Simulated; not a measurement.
# FePt (Tetraferroplatinum): which magnetic order is lowest

Does FePt (Tetraferroplatinum) prefer parallel or opposed moments?

Method: PBE; plane-wave spin-polarised DFT, collinear, PAW, self-consistent single point; PAW set soft_1.

### 1. The starting structure

Symmetry: P4/mmm, No. 123, tetragonal system. The conventional cell has a = 2.724 Å, b = 2.724 Å, c = 3.720 Å, α = 90.00°, β = 90.00°, γ = 90.00°. Nearest to Fe lie 8 Pt at 2.68 Å and 4 Fe at 2.72 Å. Pt has 8 Fe at 2.68 Å and 4 Pt at 2.72 Å nearest. Farther neighbours are not listed.

### 2. Order 1, typed as ferro +

The first start has every moment pointing the same way.

The input, input.yaml:

```yaml
crystal:
  lattice:
    - [2.7235, 0.0, 0.0]
    - [0.0, 2.7235, 0.0]
    - [0.0, 0.0, 3.72]
  atoms:
    - { symbol: Fe, position: [0.0, 0.0, 0.0], spin: 2.8 }
    - { symbol: Pt, position: [0.5, 0.5, 0.5] }
magnetization:
  spin_polarized: true
kpoints:
  mp_grid: { grid: [12, 12, 12] }
hamiltonian:
  xc: pbe
  pseudopotentials: { kind: paw, paw: { folder: soft_1 } }
scf:
  occupations: { method: fermi_dirac, width: 0.05 }
  lower_state_search: "off"
checkpoint:
  write: ground.run
  compress: false
  write_wavefunctions: false
  write_every: 100000
```

On the command line:

```sh
$ dft run input.yaml --threads 4 --pin off --max-ram 8192MiB --backend cpu --events-out ev --progress --plain --runs-dir out
```

Numbers of over 12 decimals in the logs are rounded to 6 here.

Output:

```text
Engine: dft, aarch64-unknown-linux-gnu
Pseudopotentials: kind: paw
Pseudopotential: Fe, paw, valence charge 16, recommended cutoff 420 eV (normal), soft_1/Fe.paw
Pseudopotential: Pt, paw, valence charge 18, recommended cutoff 420 eV (normal), soft_1/Pt.paw
Functional definition: PBE
  parameter kappa = 0.804
  parameter beta = 0.066725
  exchange = pbe_x(kappa = kappa, mu = beta*pi^2/3)
  correlation = pbe_c(beta = beta)
Crystal: 2 atoms, lattice volume = 27.593 Å³
Basis set: ecut = 420 eV, 545 PW (Γ)
Bands: 23, of which v1, the nominal top of the filled ones, is band 17 counted from 1 (16 counted from 0)
Symmetry: 16 space group operations
Space group: P4/mmm (ITA 123), of the structure as read, at distance tolerance 3.0e-5 Å
Magnetic group: BNS 123.339 (UNI 999), of the structure as read, at distance tolerance 3.0e-5 Å
k-points: 196 of 1728
Non-local potential: Fe, projectors of the file, l = 0: 3, l = 1: 2, l = 2: 3, l = 3: 1
Non-local potential: Pt, projectors of the file, l = 0: 3, l = 1: 2, l = 2: 2, l = 3: 1
PAW form: soft (Blöchl's): semilocal exchange-correlation on the pseudo side does not see the compensation charge
PAW one-centre angular grid: Fe, 590 points (default); XC on 64 Gauss nodes
PAW one-centre angular grid: Pt, 590 points (default); XC on 64 Gauss nodes
Initial density: superposition of atomic densities (chi_scale 0.1, normalization cell)
Starting moments: Σ|m| = 2.8 μB on 1 of 2 sites
Initial wavefunctions: pseudopotential atomic-orbital guess
Functional: x = pbe(κ = 0.804, μ = 0.219515), c = pbe(β = 0.066725)
SCF iter   1: F=—  HF=-17007.922976 eV  |F-HF|=—  |Δ(HF+E_count)|=         —  Δρ=2.14e-1 (↑9.13e-2 ↓2.14e-1)  dr2=3.50e1  dr2_m=1.80e0  M=1.599 μB ∫|m|=1.668 μB  β_m=0.30  ethr=3.10e-3  ⟨swp⟩=4.3  Hψ=33537  notcnv=0
preconditioner: auto → none  [metal: Δε(μ)=0.008 eV  Ē_g=9.388 eV  σ=0.050 eV  W_gap=0.04  n_scr=6 (ndim 8)  ℏωp=30.0 eV  f_vac=0.000  D(μ)=2.88/eV (n_scr^D=36)  sad-step TF]
SCF iter   2: F=—  HF=-17006.497859 eV  |F-HF|=—  |Δ(HF+E_count)|=    1.43e0  Δρ=1.13e-1 (↑7.42e-2 ↓1.13e-1)  dr2=7.09e0  dr2_m=2.13e-1  M=2.976 μB ∫|m|=3.007 μB  β_m=1.00  ethr=3.10e-3  ⟨swp⟩=3.0  Hψ=22282  notcnv=0  defer=152
SCF iter   3: F=—  HF=-17005.480664 eV  |F-HF|=—  |Δ(HF+E_count)|=    1.02e0  Δρ=3.93e-2 (↑1.58e-2 ↓3.93e-2)  dr2=3.08e-1  dr2_m=1.25e-1  M=3.188 μB ∫|m|=3.281 μB  β_m=1.00  ethr=3.10e-3  ⟨swp⟩=2.8  Hψ=20703  notcnv=0  defer=231
SCF iter   4: F=—  HF=-17005.476665 eV  |F-HF|=—  |Δ(HF+E_count)|=   4.00e-3  Δρ=1.17e-2 (↑8.61e-3 ↓1.17e-2)  dr2=4.78e-2  dr2_m=5.40e-3  M=3.219 μB ∫|m|=3.343 μB  β_m=1.00  ethr=9.05e-4  ⟨swp⟩=2.0  Hψ=13660  notcnv=0  defer=229
SCF iter   5: F=—  HF=-17005.554299 eV  |F-HF|=—  |Δ(HF+E_count)|=   7.76e-2  Δρ=2.86e-3 (↑1.97e-3 ↓2.86e-3)  dr2=1.73e-3  dr2_m=8.84e-4  M=3.229 μB ∫|m|=3.369 μB  β_m=0.30  ethr=1.40e-4  ⟨swp⟩=2.5  Hψ=14760  notcnv=0  defer=231
Mixer restart at iter 5: flushing history
spin-set hold released at iteration 5 (site moments contracting): the magnetisation degrees of freedom join the quasi-Newton model from the next iteration; the mixer history was flushed
SCF iter   6: F=—  HF=-17005.601604 eV  |F-HF|=—  |Δ(HF+E_count)|=   4.73e-2  Δρ=4.09e-3 (↑2.74e-3 ↓4.09e-3)  dr2=1.95e-3  dr2_m=2.68e-3  M=3.252 μB ∫|m|=3.396 μB  β_m=0.63  ethr=5.10e-6  ⟨swp⟩=2.0  Hψ=16004  notcnv=0  defer=230
SCF iter   7: F=—  HF=-17005.695854 eV  |F-HF|=—  |Δ(HF+E_count)|=   9.43e-2  Δρ=2.21e-2 (↑1.25e-2 ↓2.21e-2)  dr2=4.44e-1  dr2_m=7.54e-3  M=3.203 μB ∫|m|=3.372 μB  β_m=0.39  ethr=5.10e-6  ⟨swp⟩=2.9  Hψ=19485  notcnv=0  defer=230  recentre
SCF iter   8: F=—  HF=-17005.653483 eV  |F-HF|=—  |Δ(HF+E_count)|=   4.24e-2  Δρ=6.81e-3 (↑2.22e-3 ↓6.81e-3)  dr2=9.85e-3  dr2_m=4.62e-3  M=3.312 μB ∫|m|=3.472 μB  β_m=0.45  ethr=5.10e-6  ⟨swp⟩=2.1  Hψ=20908  notcnv=0  defer=243
SCF iter   9: F=—  HF=-17005.653175 eV  |F-HF|=—  |Δ(HF+E_count)|=   3.08e-4  Δρ=1.80e-3 (↑1.69e-3 ↓1.80e-3)  dr2=5.02e-4  dr2_m=7.08e-4  M=3.306 μB ∫|m|=3.471 μB  β_m=0.46  ethr=5.10e-6  ⟨swp⟩=2.1  Hψ=14260  notcnv=0  defer=243
SCF iter  10: F=—  HF=-17005.653244 eV  |F-HF|=—  |Δ(HF+E_count)|=   6.89e-5  Δρ=3.12e-4 (↑1.33e-4 ↓3.12e-4)  dr2=1.89e-5  dr2_m=1.13e-5  M=3.307 μB ∫|m|=3.473 μB  β_m=0.55  ethr=1.48e-6  ⟨swp⟩=2.0  Hψ=11941  notcnv=0  defer=243
SCF iter  11: F=—  HF=-17005.653248 eV  |F-HF|=—  |Δ(HF+E_count)|=   3.94e-6  Δρ=5.29e-5 (↑3.65e-5 ↓5.29e-5)  dr2=1.16e-6  dr2_m=3.09e-7  M=3.307 μB ∫|m|=3.474 μB  β_m=0.63  ethr=5.57e-8  ⟨swp⟩=1.7  Hψ=12059  notcnv=0  defer=243
SCF iter  12: F=—  HF=-17005.653248 eV  |F-HF|=—  |Δ(HF+E_count)|=   3.08e-7  Δρ=2.29e-5 (↑1.21e-5 ↓2.29e-5)  dr2=1.45e-7  dr2_m=5.34e-8  M=3.307 μB ∫|m|=3.474 μB  β_m=0.73  ethr=3.41e-9  ⟨swp⟩=1.2  Hψ=9096  notcnv=0  defer=243
SCF iter  13: F=-17005.653248 eV  HF=-17005.653248 eV  |F-HF|=4.46e-9  |Δ(HF+E_count)|=   5.00e-8  Δρ=4.79e-6 (↑2.81e-6 ↓4.79e-6)  dr2=7.87e-9  dr2_m=2.24e-9  M=3.306 μB ∫|m|=3.474 μB  ethr=2.94e-10  ⟨swp⟩=2.1  Hψ=17279  notcnv=0
SCF 1 converged in 13 iterations: F = -17005.653248 eV  dr2 = 7.87e-9
  greatest PAW one-centre occupation: 1.001 electrons in one spin orbital (limit 2), on the Fe atom at site 0 (counted from 0), in its partial waves of l = 1
SCF converged after 13 iterations
Magnetization: 3.3065 μB (18.6532 up, 15.3468 down)
Absolute magnetization: 3.4746 μB (∫|ρ↑−ρ↓|, with the PAW one-centre terms)
Spin contamination: 0.0858 ħ² per cell (⟨S²⟩ above its minimum at these occupations)
Per-site moments (μB) at R_I (Å): [(2.969226, 1.104416), (0.397981, 1.104416)]
Free energy (F): -17005.653248 eV
Harris-Foulkes:  -17005.653248 eV  (|F-HF|=4.46e-9)
Internal energy: -17005.641176 eV  (E = F + TS)
E sigma→0 (E₀):  -17005.647212 eV
Entropy (-TS):   -0.012073 eV (-6.036 meV/atom)
Fermi energy:    20.510223 eV
--- Per-component energies (eV) ---
  E_band       = -369.179821
  E_kinetic    = 923.893535
  E_local      = -3659.531829  (includes V_loc(G=0)·N_el)
  E_nonlocal   = 495.538086
  E_hartree    = 1463.902016
  E_xc         = -342.477733
  E_vxc        = -412.843792  (∫ρ·V_xc dr)
  E_paw        = -10866.790906  (= ΣΔE_a)
  E_vpaw       = -644.037084  (= ΣTr[D̂ρ^β])
  E_aug_tail   = 0.000095  (compensation charges beyond the density's cutoff)
  E_ewald      = -5020.174440
  E_smearing   = -0.012073  (= −TS)
  E_closure    = 0.000000  (closes the sum)
  Σ components = -17005.653248   (vs F -17005.653248, Δ=0.00e0)
```

The job ended after 4.9 s (4 threads of Arm Neoverse V1, shared host; peak memory 0.44 GiB).

Site moment by atom:

| atom | site moment (μB) |
| --- | --- |
| Fe1 | 2.97 |
| Pt2 | 0.40 |

The run ends ferromagnetic, with moments up to 2.97 μB.

### 3. Run 2 (antiferro q=(0,1/2,0) +−)

Wavevectors q are in fractions of the reciprocal vectors of the first cell as typed.

Opposed moments come next; the k mesh has the same density, so that energies compare.

This order needs a doubled cell of 4 atoms.

input.yaml, the sections that differ from step 2:

```yaml
crystal:
  lattice:
    - [2.7235, 0.0, 0.0]
    - [0.0, 5.447, 0.0]
    - [0.0, 0.0, 3.72]
  atoms:
    - { symbol: Fe, position: [0.0, 0.0, 0.0], spin: 2.8 }
    - { symbol: Fe, position: [0.0, 0.5, 0.0], spin: -2.8 }
    - { symbol: Pt, position: [0.5, 0.25, 0.5] }
    - { symbol: Pt, position: [0.5, 0.75, 0.5] }
kpoints:
  mp_grid: { grid: [12, 6, 12] }
# magnetization, hamiltonian, scf, checkpoint: as in step 2
```

Output:

```text
[...]
Crystal: 4 atoms, lattice volume = 55.186 Å³
Basis set: ecut = 420 eV, 1083 PW (Γ)
Bands: 45, of which v1, the nominal top of the filled ones, is band 34 counted from 1 (33 counted from 0)
Symmetry: 8 space group operations
[...]
k-points: 196 of 864
[...]
Starting moments: Σ|m| = 5.6 μB on 2 of 4 sites
Starting magnetic order: antiferromagnet; a translation exchanges its spin sublattices: spin-degenerate at every k-point
[...]
SCF iter   1: F=—  HF=-34015.928852 eV  |F-HF|=—  |Δ(HF+E_count)|=         —  Δρ=1.60e-1 (↑1.60e-1 ↓1.60e-1)  dr2=6.74e1  dr2_m=3.19e0  M=0.000 μB ∫|m|=3.259 μB  β_m=0.30  ethr=3.10e-3  ⟨swp⟩=5.4  Hψ=29303  notcnv=0  defer=57
[...]
spin=Collinear: Kerker preconditioning applied to the charge; magnetization (m = ρ↑ − ρ↓) channel mixes plain (no charge-response kernel on spin).
SCF iter   2: F=—  HF=-34013.096242 eV  |F-HF|=—  |Δ(HF+E_count)|=    2.83e0  Δρ=9.59e-2 (↑9.59e-2 ↓9.59e-2)  dr2=1.45e1  dr2_m=3.71e-1  M=0.000 μB ∫|m|=5.668 μB  β_m=1.00  ethr=3.10e-3  ⟨swp⟩=3.0  Hψ=19739  notcnv=0  defer=484
[...]
SCF iter  15: F=—  HF=-34011.268434 eV  |F-HF|=—  |Δ(HF+E_count)|=   6.94e-4  Δρ=4.42e-4 (↑4.42e-4 ↓4.42e-4)  dr2=5.68e-4  dr2_m=3.70e-6  M=0.000 μB ∫|m|=6.186 μB  β_m=0.30  ethr=6.16e-8  ⟨swp⟩=2.0  Hψ=14659  notcnv=0  defer=489
[...]
spin-set hold released at iteration 15 (site moments' squared step at or under half its running peak, from the soft ceiling on): the magnetisation degrees of freedom join the quasi-Newton model from the next iteration; the mixer history was flushed
SCF iter  16: F=—  HF=-34011.268897 eV  |F-HF|=—  |Δ(HF+E_count)|=   4.63e-4  Δρ=3.65e-4 (↑3.65e-4 ↓3.65e-4)  dr2=3.16e-5  dr2_m=5.47e-5  M=0.000 μB ∫|m|=6.196 μB  β_m=0.63  ethr=6.16e-8  ⟨swp⟩=2.0  Hψ=14937  notcnv=0  defer=489
[...]
SCF iter  23: F=-34011.269529 eV  HF=-34011.269529 eV  |F-HF|=8.47e-9  |Δ(HF+E_count)|=  8.00e-11  Δρ=2.13e-6 (↑2.13e-6 ↓2.13e-6)  dr2=8.75e-9  dr2_m=6.10e-10  M=0.000 μB ∫|m|=6.213 μB  ethr=3.76e-11  ⟨swp⟩=1.0  Hψ=18013  notcnv=0
SCF 1 converged in 23 iterations: F = -34011.269529 eV  dr2 = 8.75e-9
[...]
SCF converged after 23 iterations
an eigenvalue changed by more than its tolerance at an iteration that met the thresholds in force, so the SCF went on 1 time: the last check found none over its tolerance
Magnetization: 0.0000 μB (34.0000 up, 34.0000 down)
Absolute magnetization: 6.2314 μB (∫|ρ↑−ρ↓|, with the PAW one-centre terms)
[...]
Per-site moments (μB) at R_I (Å): [(2.927083, 1.104416), (-2.927083, 1.104416), (-5.856263970062217e-17, 1.104416), (7.003190056589e-17, 1.104416)]
Free energy (F): -34011.269529 eV
[...]
Internal energy: -34011.237987 eV  (E = F + TS)
E sigma→0 (E₀):  -34011.253758 eV
Entropy (-TS):   -0.031542 eV (-7.886 meV/atom)
Fermi energy:    20.719560 eV
[...]
```

Elapsed: 17 s, on 4 threads; peak memory 0.77 GiB.

Site moment by atom:

| atom | site moment (μB) |
| --- | --- |
| Fe1 | 2.93 |
| Fe2 | -2.93 |
| Pt3 | 0.00 |
| Pt4 | 0.00 |

The run ends antiferromagnetic, with moments up to 2.93 μB, 9.24 meV an atom above the first run in free energy.

### 4. Run 3 (antiferro q=(0,0,1/2) +−)

The density is converged from the given moments; the state reached depends on that start.

This order needs a doubled cell of 4 atoms.

This run holds the same structure in another cell (b 5.447 → 2.724 Å, c 3.720 → 7.440 Å).

input.yaml, the sections that differ from step 3:

```yaml
crystal:
  lattice:
    - [2.7235, 0.0, 0.0]
    - [0.0, 2.7235, 0.0]
    - [0.0, 0.0, 7.44]
  atoms:
    - { symbol: Fe, position: [0.0, 0.0, 0.0], spin: 2.8 }
    - { symbol: Fe, position: [0.0, 0.0, 0.5], spin: -2.8 }
    - { symbol: Pt, position: [0.5, 0.5, 0.25] }
    - { symbol: Pt, position: [0.5, 0.5, 0.75] }
kpoints:
  mp_grid: { grid: [12, 12, 6] }
# magnetization, hamiltonian, scf, checkpoint: as in step 3
```

Output:

```text
[...]
Crystal: 4 atoms, lattice volume = 55.186 Å³
Basis set: ecut = 420 eV, 1093 PW (Γ)
Bands: 45, of which v1, the nominal top of the filled ones, is band 34 counted from 1 (33 counted from 0)
Symmetry: 16 space group operations
[...]
k-points: 112 of 864
[...]
Starting moments: Σ|m| = 5.6 μB on 2 of 4 sites
[...]
Absolute magnetization: 6.3264 μB (∫|ρ↑−ρ↓|, with the PAW one-centre terms)
[...]
Per-site moments (μB) at R_I (Å): [(2.963292, 1.104416), (-2.963292, 1.104416), (6.336720630974983e-16, 1.104416), (-6.116203135757008e-16, 1.104416)]
Free energy (F): -34011.304037 eV
[...]
Internal energy: -34011.276953 eV  (E = F + TS)
E sigma→0 (E₀):  -34011.290495 eV
Entropy (-TS):   -0.027083 eV (-6.771 meV/atom)
Fermi energy:    20.591488 eV
[...]
[key lines of the parts left out:]
SCF converged after 18 iterations
Magnetization: 0.0000 μB (34.0000 up, 34.0000 down)
```

Run time: 7.2 s. Hardware: 4 threads; peak memory 0.58 GiB; 28 s of CPU time.

Site moment by atom:

| atom | site moment (μB) |
| --- | --- |
| Fe1 | 2.96 |
| Fe2 | -2.96 |
| Pt3 | 0.00 |
| Pt4 | 0.00 |

The run ends antiferromagnetic, with moments up to 2.96 μB, 0.615 meV an atom above the first run in free energy.

### 5. Run 4 (antiferro q=(0,1/2,1/2) +−)

A self-consistent run from these starting moments shows which magnetic state they lead to.

This order needs a doubled cell of 4 atoms.

This run holds the same structure in another cell (b 2.724 → 5.447 Å, c 7.440 → 4.610 Å, α 90.0 → 53.8°).

input.yaml, the sections that differ from step 4:

```yaml
crystal:
  lattice:
    - [2.7235, 0.0, 0.0]
    - [0.0, 5.447, 0.0]
    - [0.0, 2.7235, 3.72]
  atoms:
    - { symbol: Fe, position: [0.0, 0.0, 0.0], spin: 2.8 }
    - { symbol: Fe, position: [0.0, 0.5, 0.0], spin: -2.8 }
    - { symbol: Pt, position: [0.5, 0.0, 0.5] }
    - { symbol: Pt, position: [0.5, 0.5, 0.5] }
kpoints:
  mp_grid: { grid: [12, 6, 12] }
# magnetization, hamiltonian, scf, checkpoint: as in step 4
```

Output:

```text
[...]
Crystal: 4 atoms, lattice volume = 55.186 Å³
Basis set: ecut = 420 eV, 1081 PW (Γ)
Bands: 45, of which v1, the nominal top of the filled ones, is band 34 counted from 1 (33 counted from 0)
Symmetry: 8 space group operations
[...]
k-points: 175 of 864
[...]
Starting moments: Σ|m| = 5.6 μB on 2 of 4 sites
[...]
Absolute magnetization: 6.1815 μB (∫|ρ↑−ρ↓|, with the PAW one-centre terms)
[...]
Per-site moments (μB) at R_I (Å): [(2.937338, 1.104416), (-2.937338, 1.104416), (3.742506986099716e-16, 1.104416), (-3.742506986099716e-16, 1.104416)]
Free energy (F): -34010.903983 eV
[...]
Internal energy: -34010.863728 eV  (E = F + TS)
E sigma→0 (E₀):  -34010.883856 eV
Entropy (-TS):   -0.040256 eV (-10.064 meV/atom)
Fermi energy:    20.643613 eV
[...]
[key lines of the parts left out:]
SCF converged after 18 iterations
Magnetization: 0.0000 μB (34.0000 up, 34.0000 down)
```

The job ended after 12 s (4 threads; peak memory 0.73 GiB; 46 s of CPU time).

The run ends antiferromagnetic, with moments up to 2.94 μB, 101 meV an atom above the first run in free energy.

(Part 1 of 2 ends here.)

[Logs and program files are shortened in this print: banners, set-up blocks, solver, clock and traceback lines can be left out without a mark of their own.]

[Logs are printed without paths, hosts, clocks, repeated set-up lines and the standing remarks that a program may print on its own settings, such as how far it seeks lower states.]

[Hosts, paths, dates, database ids (printed as entryN), source tags and the programs' standing remarks are cut or masked in the printed files.]

[Where a cell is said to come from a database of computed structures, the database is the Materials Project.]
